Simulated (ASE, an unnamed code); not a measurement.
# LaSb (Fm-3m) (64 atoms): a short ab initio trajectory

How do the atoms of LaSb (Fm-3m) (64 atoms) move, and what local order do they keep?

Main program and level: unnamed code; Kohn-Sham DFT, PBE, PAW (set soft_2), plane waves.

## Step 1: Set-up

The cell holds 64 atoms: 32 La and 32 Sb. Cell: a = 12.980 Å, b = 12.980 Å, c = 12.980 Å, α = 90.0°, β = 90.0°, γ = 90.0°. It derives from LaSb (Fm-3m), repeated 2×2×2. LaSb, space group Fm-3m, structure from the Crystallography Open Database, 2 x 2 x 2 conventional cells; every coordinate displaced by a Gaussian of 0.06 Å.

What the set-up can't give: The Brillouin zone is sampled at Γ only, in a cell whose shortest periodic width is 13 Å. No spin–orbit coupling is included, so levels derived from the heavy atoms are approximate.

## Step 2: Single point at the start

The forces at the start show how far the geometry lies from a minimum of this functional.

The input, input.yaml:

```yaml
crystal:
  lattice:
    - [12.98, 0.0, 0.0]
    - [0.0, 12.98, 0.0]
    - [0.0, 0.0, 12.98]
  atoms:
    - { symbol: La, position: [0.00375, 0.00052, 0.99906] }
    - { symbol: La, position: [0.99654, 0.24723, 0.24741] }
    - { symbol: La, position: [0.25194, 0.99334, 0.25085] }
    - { symbol: La, position: [0.2481, 0.2507, 0.00338] }
    - { symbol: Sb, position: [0.2551, 0.00399, 0.99467] }
    - { symbol: Sb, position: [0.00041, 0.2526, 0.99874] }
    - { symbol: Sb, position: [0.00287, 0.00426, 0.25157] }
    - { symbol: Sb, position: [0.24477, 0.24566, 0.25537] }
    - { symbol: La, position: [0.00327, 0.98815, 0.49645] }
    - { symbol: La, position: [0.00136, 0.25957, 0.74808] }
    - { symbol: La, position: [0.2561, 0.99948, 0.74976] }
    - { symbol: La, position: [0.24671, 0.24337, 0.49517] }
    - { symbol: Sb, position: [0.25772, 0.99662, 0.50017] }
    - { symbol: Sb, position: [0.00201, 0.24936, 0.49777] }
    - { symbol: Sb, position: [0.99968, 0.99982, 0.75216] }
    - { symbol: Sb, position: [0.25389, 0.2507, 0.74383] }
    - { symbol: La, position: [0.99627, 0.50814, 0.00948] }
    - { symbol: La, position: [0.0002, 0.75359, 0.25946] }
    - { symbol: La, position: [0.25691, 0.49902, 0.24948] }
    - { symbol: La, position: [0.25213, 0.74932, 0.00274] }
    - { symbol: Sb, position: [0.24288, 0.49618, 0.99906] }
    - { symbol: Sb, position: [0.01201, 0.74897, 0.00747] }
    - { symbol: Sb, position: [0.99804, 0.49842, 0.24238] }
    - { symbol: Sb, position: [0.25315, 0.74406, 0.25513] }
    - { symbol: La, position: [0.00068, 0.50169, 0.50185] }
    - { symbol: La, position: [0.99849, 0.74662, 0.7587] }
    - { symbol: La, position: [0.24714, 0.49652, 0.74554] }
    - { symbol: La, position: [0.24615, 0.756, 0.49729] }
    - { symbol: Sb, position: [0.25605, 0.49638, 0.49952] }
    - { symbol: Sb, position: [0.00199, 0.74713, 0.49164] }
    - { symbol: Sb, position: [0.00177, 0.50362, 0.75511] }
    - { symbol: Sb, position: [0.24956, 0.74787, 0.75076] }
    - { symbol: La, position: [0.49357, 0.00299, 0.00234] }
    - { symbol: La, position: [0.49382, 0.24619, 0.25072] }
    - { symbol: La, position: [0.74876, 0.99899, 0.24886] }
    - { symbol: La, position: [0.74726, 0.24485, 0.00669] }
    - { symbol: Sb, position: [0.75071, 0.99421, 0.99722] }
    - { symbol: Sb, position: [0.50424, 0.24804, 0.00122] }
    - { symbol: Sb, position: [0.49839, 0.99886, 0.24863] }
    - { symbol: Sb, position: [0.74003, 0.26057, 0.24647] }
    - { symbol: La, position: [0.50089, 0.00726, 0.49622] }
    - { symbol: La, position: [0.5006, 0.25266, 0.74524] }
    - { symbol: La, position: [0.74396, 0.00545, 0.74424] }
    - { symbol: La, position: [0.74791, 0.25553, 0.50488] }
    - { symbol: Sb, position: [0.7559, 0.99422, 0.49893] }
    - { symbol: Sb, position: [0.49602, 0.24838, 0.50334] }
    - { symbol: Sb, position: [0.50319, 0.99383, 0.74513] }
    - { symbol: Sb, position: [0.75336, 0.24791, 0.75312] }
    - { symbol: La, position: [0.50158, 0.5051, 0.00307] }
    - { symbol: La, position: [0.50524, 0.75336, 0.25255] }
    - { symbol: La, position: [0.75537, 0.50001, 0.24801] }
    - { symbol: La, position: [0.74155, 0.74064, 0.99818] }
    - { symbol: Sb, position: [0.7579, 0.50348, 0.9943] }
    - { symbol: Sb, position: [0.50539, 0.74805, 0.99486] }
    - { symbol: Sb, position: [0.49624, 0.50859, 0.25635] }
    - { symbol: Sb, position: [0.75415, 0.74528, 0.2456] }
    - { symbol: La, position: [0.49498, 0.49764, 0.50079] }
    - { symbol: La, position: [0.50616, 0.74626, 0.75351] }
    - { symbol: La, position: [0.73809, 0.50085, 0.74457] }
    - { symbol: La, position: [0.74939, 0.75086, 0.49625] }
    - { symbol: Sb, position: [0.74883, 0.49794, 0.4981] }
    - { symbol: Sb, position: [0.49966, 0.74514, 0.5022] }
    - { symbol: Sb, position: [0.48837, 0.50515, 0.74602] }
    - { symbol: Sb, position: [0.75735, 0.7507, 0.75527] }
kpoints:
  mp_grid: { grid: [1, 1, 1] }
hamiltonian:
  xc: pbe
scf:
  occupations: { method: fermi_dirac, width: 0.025 }
output:
  forces: true
```

Launch:

```console
$ dft run input.yaml --threads 4 --pin off --max-ram 8192MiB --backend cpu --events-out ev --progress --plain --runs-dir out
```

Numbers of over 12 decimals in the logs are rounded to 6 here.

Output:

```text
Engine: dft, x86_64-unknown-linux-gnu
Pseudopotentials: kind: paw
Pseudopotential: La, paw, valence charge 11, recommended cutoff 420 eV (normal), La.paw
Pseudopotential: Sb, paw, valence charge 15, recommended cutoff 420 eV (normal), Sb.paw
[... 5 lines on functional and potentials left out ...]
Crystal: 64 atoms, lattice volume = 2186.876 Å³
Basis set: ecut = 420 eV, 42931 PW (Γ), exchange–correlation on 180×180×180 points (8 copies of the dense FFT grid, shifted against one another)
Bands: 480, of which v1, the nominal top of the filled ones, is band 416 counted from 1 (415 counted from 0)
Symmetry: 1 space group operations
Space group: P1 (ITA 1), of the structure as read, at distance tolerance 1.3e-4 Å
k-points: 1
[... 5 lines on functional and potentials left out ...]
Initial density: superposition of atomic densities (neutral atoms: chi_scale 0, normalization atom), corrected by the library's trained network
Initial wavefunctions: pseudopotential atomic-orbital guess
Functional: x = pbe(κ = 0.804, μ = 0.219515), c = pbe(β = 0.066725)
SCF iter   1: F=—  HF=-407579.634619 eV  |F-HF|=—  |Δ(HF+E_count)|=         —  Δρ=3.07e-3  dr2=3.14e-1  ethr=1.77e-3  ⟨swp⟩=7.0  Hψ=1936  notcnv=0  defer=20
preconditioner: auto → Resta (q_TF=auto, 2.322 Å⁻¹)  ε∞=3.6  [insulator: Δε(μ)=0.303 eV  Ē_g=10.354 eV  σ=0.025 eV  W_gap=1.00  n_scr=460 (ndim 8)  ℏωp=16.8 eV  f_vac=0.000  D(μ)=0.63/eV (n_scr^D=0)  ε∞_Penn≈3.6]
SCF iter   2: F=—  HF=-407579.555546 eV  |F-HF|=—  |Δ(HF+E_count)|=   7.91e-2  Δρ=1.83e-3  dr2=1.00e-1  ethr=3.77e-5  ⟨swp⟩=6.0  Hψ=980  notcnv=0  defer=46
SCF iter   3: F=—  HF=-407579.551923 eV  |F-HF|=—  |Δ(HF+E_count)|=   3.62e-3  Δρ=8.00e-4  dr2=4.08e-2  ethr=1.21e-5  ⟨swp⟩=5.0  Hψ=874  notcnv=0  defer=46
SCF iter   4: F=—  HF=-407579.550934 eV  |F-HF|=—  |Δ(HF+E_count)|=   9.89e-4  Δρ=2.55e-4  dr2=4.05e-3  ethr=4.90e-6  ⟨swp⟩=3.0  Hψ=870  notcnv=0  defer=46
SCF iter   5: F=—  HF=-407579.550335 eV  |F-HF|=—  |Δ(HF+E_count)|=   5.99e-4  Δρ=7.39e-5  dr2=4.72e-4  ethr=4.87e-7  ⟨swp⟩=2.0  Hψ=868  notcnv=0  defer=46
SCF iter   6: F=—  HF=-407579.550318 eV  |F-HF|=—  |Δ(HF+E_count)|=   1.66e-5  Δρ=3.45e-5  dr2=2.13e-4  ethr=5.68e-8  ⟨swp⟩=2.0  Hψ=533  notcnv=0  defer=46
SCF iter   7: F=—  HF=-407579.550334 eV  |F-HF|=—  |Δ(HF+E_count)|=   1.55e-5  Δρ=1.46e-5  dr2=8.85e-6  ethr=2.56e-8  ⟨swp⟩=2.0  Hψ=755  notcnv=0  defer=46
SCF iter   8: F=—  HF=-407579.550872 eV  |F-HF|=—  |Δ(HF+E_count)|=   5.38e-4  Δρ=6.67e-6  dr2=4.98e-6  ethr=1.06e-9  ⟨swp⟩=2.0  Hψ=893  notcnv=0  defer=46
SCF iter   9: F=—  HF=-407579.550872 eV  |F-HF|=—  |Δ(HF+E_count)|=   7.39e-8  Δρ=3.06e-6  dr2=2.52e-7  ethr=5.98e-10  ⟨swp⟩=2.0  Hψ=532  notcnv=0  defer=46
SCF iter  10: F=-407579.550872 eV  HF=-407579.550872 eV  |F-HF|=7.29e-8  |Δ(HF+E_count)|=   4.70e-8  Δρ=9.20e-7  dr2=9.12e-8  ethr=1.20e-11  ⟨swp⟩=4.0  Hψ=1694  notcnv=0
SCF 1 converged in 10 iterations: F = -407579.550872 eV  dr2 = 9.12e-8
  greatest PAW one-centre occupation: 0.995 electrons in one spin orbital (limit 2), on the Sb atom at site 29 (counted from 0), in its partial waves of l = 2
SCF converged after 10 iterations
Free energy (F): -407579.550872 eV
Harris-Foulkes:  -407579.550872 eV  (|F-HF|=7.29e-8)
Internal energy: -407579.547729 eV  (E = F + TS)
E sigma→0 (E₀):  -407579.549300 eV
Entropy (-TS):   -0.003143 eV (-0.049 meV/atom)
Fermi energy:    9.652983 eV
--- Per-component energies (eV) ---
  E_band       = -6839.564034
  E_kinetic    = 12778.570181
  E_local      = -66213.101858  (includes V_loc(G=0)·N_el)
  E_nonlocal   = 14709.677089
  E_hartree    = 28833.003799
  E_xc         = -8888.031190
  E_vxc        = -7803.305156  (∫ρ·V_xc dr)
  E_paw        = -319808.742688  (= ΣΔE_a)
  E_vpaw       = -17977.419488  (= ΣTr[D̂ρ^β])
  E_aug_tail   = -0.000054  (compensation charges beyond the density's cutoff)
  E_ewald      = -68990.923008
  E_smearing   = -0.003143  (= −TS)
  E_closure    = 0.000000  (closes the sum)
  Σ components = -407579.550872   (vs F -407579.550872, Δ=0.00e0)
--- Forces (eV/Å), atoms counted from 1 ---
  atom   1  La    -0.28497676     0.00136378     0.17650981
  atom   2  La    -0.10673591     0.22521910     0.24853346
  atom   3  La     0.02240081     0.10230646    -0.25921430
  atom   4  La     0.06598665     0.02851653    -0.20060942
  atom   5  Sb    -0.41406470    -0.25346497     0.34180689
  atom   6  Sb     0.11226486    -0.06703001    -0.09398422
  atom   7  Sb    -0.27972064    -0.19586842    -0.31103698
  atom   8  Sb     0.04410025     0.12538153    -0.45384125
  atom   9  La    -0.07331252     0.90225627     0.50362710
  atom  10  La     0.03026529    -0.58737928     0.09104576
  atom  11  La    -0.30178634    -0.05181507    -0.19464767
  atom  12  La    -0.07614294     0.33093047     0.32263782
  atom  13  Sb    -0.21142218     0.15717775     0.06285350
  atom  14  Sb    -0.17713314    -0.16525300    -0.03654181
[...]
atom  63  Sb     0.29229718    -0.36178524     0.35592568
  atom  64  Sb    -0.28156070     0.08715568    -0.46263861
  max |Σ_I F_I| component: 2.12e-5 eV/Å
```

The job ended after 31 s (4 threads of Intel Xeon Platinum 8488C (Sapphire Rapids), shared host; peak memory 3.5 GiB; 1.9 min of CPU time).

Read from the output:

| Quantity | Value |
| --- | --- |
| free energy | -407579.5509 eV |
| free energy per atom | -6368.4305 eV/atom |
| SCF cycles | 10 |
| r.m.s. force component | 0.332 eV/Å |
| longest force | 1.167 eV/Å |
| Fermi energy | 9.653 eV |

The r.m.s. force component of 0.33 eV/Å sets the starting point.

Length of the force by element:

```
element  coordination  atoms  mean length of the force (eV/Å)  spread  least  most
     La           all     32                            0.542   0.254  0.162  1.17
     Sb           all     32                            0.493   0.245  0.110  1.08
```

## Step 3: Dynamics started at 300 K

Without a thermostat the total energy must stay constant, which tests forces and time step. The time step is 2.0 fs.

input.yaml: that of step 2 with these lines changed.

```diff
@@ -15 +15,8 @@
   forces: true
+md:
+  timestep: 2.0
+  n_steps: 96
+  ensemble: nve
+  temperature: 300
+  initial_velocities: maxwell_boltzmann
+  seed: 8303
```

Output:

```text
Warning: md: disabling space-group detection — thermal motion breaks the input geometry's symmetry, so no spatial operation reduces the k-mesh or symmetrises the density; time reversal is kept, so that k and −k are solved as one point where they differ and the mesh holds both, and exact exchange and, on two spinor components, a DFT+U term hold to it where the run has them: [...]
[...]
Crystal: 64 atoms, lattice volume = 2186.876 Å³
Basis set: ecut = 420 eV, 42931 PW (Γ), exchange–correlation on 180×180×180 points (8 copies of the dense FFT grid, shifted against one another)
Bands: 500, of which v1, the nominal top of the filled ones, is band 416 counted from 1 (415 counted from 0)
Symmetry: 1 space group operations
k-points: 1
[...]
SCF iter   1: F=—  HF=-407579.634786 eV  |F-HF|=—  |Δ(HF+E_count)|=         —  Δρ=3.07e-3  dr2=3.14e-1  ethr=1.77e-3  ⟨swp⟩=7.0  Hψ=2046  notcnv=0  defer=30
[...]
SCF iter  11: F=-407579.550872 eV  HF=-407579.550872 eV  |F-HF|=2.32e-8  |Δ(HF+E_count)|=   1.34e-9  Δρ=4.00e-7  dr2=2.63e-8  ethr=7.69e-12  ⟨swp⟩=4.0  Hψ=1396  notcnv=0
SCF 1 converged in 11 iterations: F = -407579.550872 eV  dr2 = 2.63e-8
[...]
md step     0: t =     0.00 fs  T =   300.0 K  F+E_penalty+E_count = -407579.55087224 eV  E_kin = 2.443014 eV  conserved = -407577.10785826 eV  (11 SCF iters)
[...]
md step     1: t =     2.00 fs  T =   297.2 K  F+E_penalty+E_count = -407579.52795877 eV  E_kin = 2.420111 eV  conserved = -407577.10784780 eV  (8 SCF iters)
[...]
md step     2: t =     4.00 fs  T =   294.3 K  F+E_penalty+E_count = -407579.50418217 eV  E_kin = 2.396345 eV  conserved = -407577.10783754 eV  (8 SCF iters)
md step     3: t =     6.00 fs  T =   291.3 K  F+E_penalty+E_count = -407579.47972386 eV  E_kin = 2.371897 eV  conserved = -407577.10782726 eV  (8 SCF iters)
md step     4: t =     8.00 fs  T =   288.2 K  F+E_penalty+E_count = -407579.45476325 eV  E_kin = 2.346946 eV  conserved = -407577.10781706 eV  (8 SCF iters)
md step     5: t =    10.00 fs  T =   285.1 K  F+E_penalty+E_count = -407579.42947694 eV  E_kin = 2.321670 eV  conserved = -407577.10780693 eV  (2 SCF iters)
md step     6: t =    12.00 fs  T =   282.0 K  F+E_penalty+E_count = -407579.40403793 eV  E_kin = 2.296241 eV  conserved = -407577.10779679 eV  (2 SCF iters)
md step     7: t =    14.00 fs  T =   278.9 K  F+E_penalty+E_count = -407579.37861512 eV  E_kin = 2.270828 eV  conserved = -407577.10778700 eV  (2 SCF iters)
md step     8: t =    16.00 fs  T =   275.8 K  F+E_penalty+E_count = -407579.35337260 eV  E_kin = 2.245595 eV  conserved = -407577.10777762 eV  (2 SCF iters)
md step     9: t =    18.00 fs  T =   272.7 K  F+E_penalty+E_count = -407579.32846920 eV  E_kin = 2.220701 eV  conserved = -407577.10776866 eV  (3 SCF iters)
md step    10: t =    20.00 fs  T =   269.7 K  F+E_penalty+E_count = -407579.30405768 eV  E_kin = 2.196298 eV  conserved = -407577.10776016 eV  (8 SCF iters)
md step    11: t =    22.00 fs  T =   266.8 K  F+E_penalty+E_count = -407579.28028420 eV  E_kin = 2.172532 eV  conserved = -407577.10775190 eV  (2 SCF iters)
md step    12: t =    24.00 fs  T =   264.0 K  F+E_penalty+E_count = -407579.25728757 eV  E_kin = 2.149544 eV  conserved = -407577.10774397 eV  (3 SCF iters)
md step    13: t =    26.00 fs  T =   261.3 K  F+E_penalty+E_count = -407579.23519819 eV  E_kin = 2.127462 eV  conserved = -407577.10773662 eV  (2 SCF iters)
md step    14: t =    28.00 fs  T =   258.7 K  F+E_penalty+E_count = -407579.21413736 eV  E_kin = 2.106407 eV  conserved = -407577.10772993 eV  (2 SCF iters)
md step    15: t =    30.00 fs  T =   256.2 K  F+E_penalty+E_count = -407579.19421613 eV  E_kin = 2.086492 eV  conserved = -407577.10772403 eV  (2 SCF iters)
md step    16: t =    32.00 fs  T =   253.9 K  F+E_penalty+E_count = -407579.17553440 eV  E_kin = 2.067815 eV  conserved = -407577.10771901 eV  (2 SCF iters)
md step    17: t =    34.00 fs  T =   251.8 K  F+E_penalty+E_count = -407579.15817984 eV  E_kin = 2.050465 eV  conserved = -407577.10771472 eV  (3 SCF iters)
md step    18: t =    36.00 fs  T =   249.8 K  F+E_penalty+E_count = -407579.14222690 eV  E_kin = 2.034516 eV  conserved = -407577.10771100 eV  (2 SCF iters)
md step    19: t =    38.00 fs  T =   248.1 K  F+E_penalty+E_count = -407579.12773610 eV  E_kin = 2.020028 eV  conserved = -407577.10770805 eV  (2 SCF iters)
md step    20: t =    40.00 fs  T =   246.5 K  F+E_penalty+E_count = -407579.11475322 eV  E_kin = 2.007047 eV  conserved = -407577.10770620 eV  (8 SCF iters)
md step    21: t =    42.00 fs  T =   245.1 K  F+E_penalty+E_count = -407579.10330879 eV  E_kin = 1.995603 eV  conserved = -407577.10770542 eV  (2 SCF iters)
md step    22: t =    44.00 fs  T =   243.8 K  F+E_penalty+E_count = -407579.09341783 eV  E_kin = 1.985712 eV  conserved = -407577.10770540 eV  (3 SCF iters)
md step    23: t =    46.00 fs  T =   242.8 K  F+E_penalty+E_count = -407579.08507990 eV  E_kin = 1.977374 eV  conserved = -407577.10770619 eV  (2 SCF iters)
[...]
md step    89: t =   178.00 fs  T =   205.5 K  F+E_penalty+E_count = -407578.78096096 eV  E_kin = 1.673225 eV  conserved = -407577.10773605 eV  (3 SCF iters)
md step    90: t =   180.00 fs  T =   203.9 K  F+E_penalty+E_count = -407578.76840622 eV  E_kin = 1.660676 eV  conserved = -407577.10773049 eV  (8 SCF iters)
md step    91: t =   182.00 fs  T =   202.5 K  F+E_penalty+E_count = -407578.75679518 eV  E_kin = 1.649070 eV  conserved = -407577.10772503 eV  (2 SCF iters)
md step    92: t =   184.00 fs  T =   201.2 K  F+E_penalty+E_count = -407578.74622190 eV  E_kin = 1.638502 eV  conserved = -407577.10771947 eV  (3 SCF iters)
md step    93: t =   186.00 fs  T =   200.0 K  F+E_penalty+E_count = -407578.73677913 eV  E_kin = 1.629065 eV  conserved = -407577.10771395 eV  (2 SCF iters)
md step    94: t =   188.00 fs  T =   199.0 K  F+E_penalty+E_count = -407578.72855678 eV  E_kin = 1.620848 eV  conserved = -407577.10770870 eV  (2 SCF iters)
md step    95: t =   190.00 fs  T =   198.2 K  F+E_penalty+E_count = -407578.72164016 eV  E_kin = 1.613936 eV  conserved = -407577.10770394 eV  (3 SCF iters)
[...]
md step    96: t =   192.00 fs  T =   197.5 K  F+E_penalty+E_count = -407578.71610789 eV  E_kin = 1.608408 eV  conserved = -407577.10769982 eV  (8 SCF iters)
NSCF: frozen V_eff on 1 k-points
the band table was solved once a step of the walk had ended and its energy, with any forces and stress, was formed, with the checks that follow a solve (2259 applications of the Hamiltonian). They found nothing against the state; the energy, forces and stress were not computed again (output.eigenvalues in the input reference)
SCF converged after 8 iterations
Free energy (F): -407578.716108 eV
[...]
Internal energy: -407578.706566 eV  (E = F + TS)
E sigma→0 (E₀):  -407578.711337 eV
Entropy (-TS):   -0.009542 eV (-0.149 meV/atom)
Fermi energy:    9.671415 eV
[...]
--- Forces (eV/Å), atoms counted from 1 ---
  atom   1  La    -0.29240166    -0.03627559     0.56161974
  atom   2  La     0.47211624    -0.02666233     0.02332538
  atom   3  La     0.30972901     0.07112314     0.45911546
  atom   4  La     0.16015134    -0.06981107     0.59781056
  atom   5  Sb     0.39202364     0.57302933    -0.38034325
  atom   6  Sb    -0.26465571     0.34060972     0.49232838
  atom   7  Sb    -0.74630461    -0.01540613    -0.16829783
  atom   8  Sb    -0.02359530     0.18228828     0.08483846
  atom   9  La     0.21803188    -0.15311679     0.39405944
  atom  10  La     0.18010640    -0.25535209     0.03705532
  atom  11  La     0.33424201    -0.21689843     0.00089883
  atom  12  La     0.10161116    -0.16717021    -0.59826043
  atom  13  Sb     0.27067654     0.02380895    -0.24033003
  atom  14  Sb    -0.33740198    -0.02361208    -0.19497798
[...]
atom  63  Sb    -0.20654065     0.36886886    -0.19935845
  atom  64  Sb     0.35160935     0.10301125     0.15762585
  max |Σ_I F_I| component: 2.57e-6 eV/Å
--- Band table (eV) ---
[...]
--- MD trajectory: 96 steps, t = 0.0 → 192.0 fs ---
  final state: T = 197.5 K   F+E_penalty+E_count = -407578.71610789 eV   E_kin = 1.608408 eV
  conserved energy: peak-to-peak 1.584e-4 eV (2.476e-6 eV/atom) over 192.0 fs
```

It took 27 min on 4 threads; peak memory 3.6 GiB.

The program notes that it switched symmetry off.

The trajectory, sampled:

```
time (fs)  T (K)  potential (meV/atom)  conserved (meV/atom)
      0.0    300                   0.0                  0.00
     12.0    282                   2.3                  0.00
     26.0    261                   4.9                  0.00
     38.0    248                   6.6                  0.00
     52.0    241                   7.5                  0.00
     64.0    241                   7.5                  0.00
     76.0    246                   6.9                  0.00
     90.0    252                   6.1                  0.00
    102.0    256                   5.7                  0.00
    116.0    256                   5.6                  0.00
    128.0    251                   6.2                  0.00
    140.0    243                   7.3                  0.00
    154.0    229                   9.0                  0.00
    166.0    217                  10.6                  0.00
    180.0    204                  12.2                  0.00
    192.0    198                  13.0                  0.00
```

Mean square displacement from the first frame to the last: La 0.048 Å², Sb 0.055 Å².

The mean square displacement by time lag:

| time lag (fs) | La (Å²) | Sb (Å²) |
| --- | --- | --- |
| 2.0 | 1.7e-5 | 2.0e-5 |
| 4.0 | 6.8e-5 | 8.1e-5 |
| 8.0 | 2.7e-4 | 3.2e-4 |
| 12.0 | 6.1e-4 | 7.2e-4 |
| 16.0 | 0.00107 | 0.00128 |
| 20.0 | 0.00167 | 0.00199 |
| 24.0 | 0.00239 | 0.00285 |
| 28.0 | 0.00323 | 0.00386 |
| 32.0 | 0.00418 | 0.00499 |
| 36.0 | 0.00525 | 0.00626 |
| 40.0 | 0.00641 | 0.00765 |
| 44.0 | 0.00768 | 0.00915 |
| 48.0 | 0.00903 | 0.0108 |
| 52.0 | 0.0105 | 0.0125 |
| 56.0 | 0.0120 | 0.0142 |
| 60.0 | 0.0135 | 0.0161 |
| 64.0 | 0.0151 | 0.0180 |
| 68.0 | 0.0168 | 0.0200 |
| 72.0 | 0.0185 | 0.0220 |
| 76.0 | 0.0202 | 0.0240 |
| 80.0 | 0.0220 | 0.0260 |
| 84.0 | 0.0237 | 0.0281 |
| 88.0 | 0.0255 | 0.0301 |
| 92.0 | 0.0272 | 0.0321 |
| 96.0 | 0.0289 | 0.0341 |

Over the second half of 192 fs the temperature averages 234 K, falling from about 256 to 204 K (means over the first and last quarter of that half). The conserved energy stays within 0.0025 meV/atom, peak to peak. From first frame to last Sb has the largest mean square displacement, 0.055 Å² at the end; the farthest move is 0.43 Å. The mean temperature of 234 K lies well off the 300 K of the input: without a thermostat, part of the starting kinetic energy flows into potential energy (about half from a start near a minimum). The run spans 0.19 ps, too short for its means to be equilibrium values.

(Part 1 of 2 ends here.)

[Logs are printed without paths, hosts, clocks, repeated set-up lines and the standing remarks that a program may print on its own settings, such as how far it seeks lower states.]

[Hosts, paths, dates, database ids (printed as entryN), source tags and the programs' standing remarks are cut or masked in the printed files.]
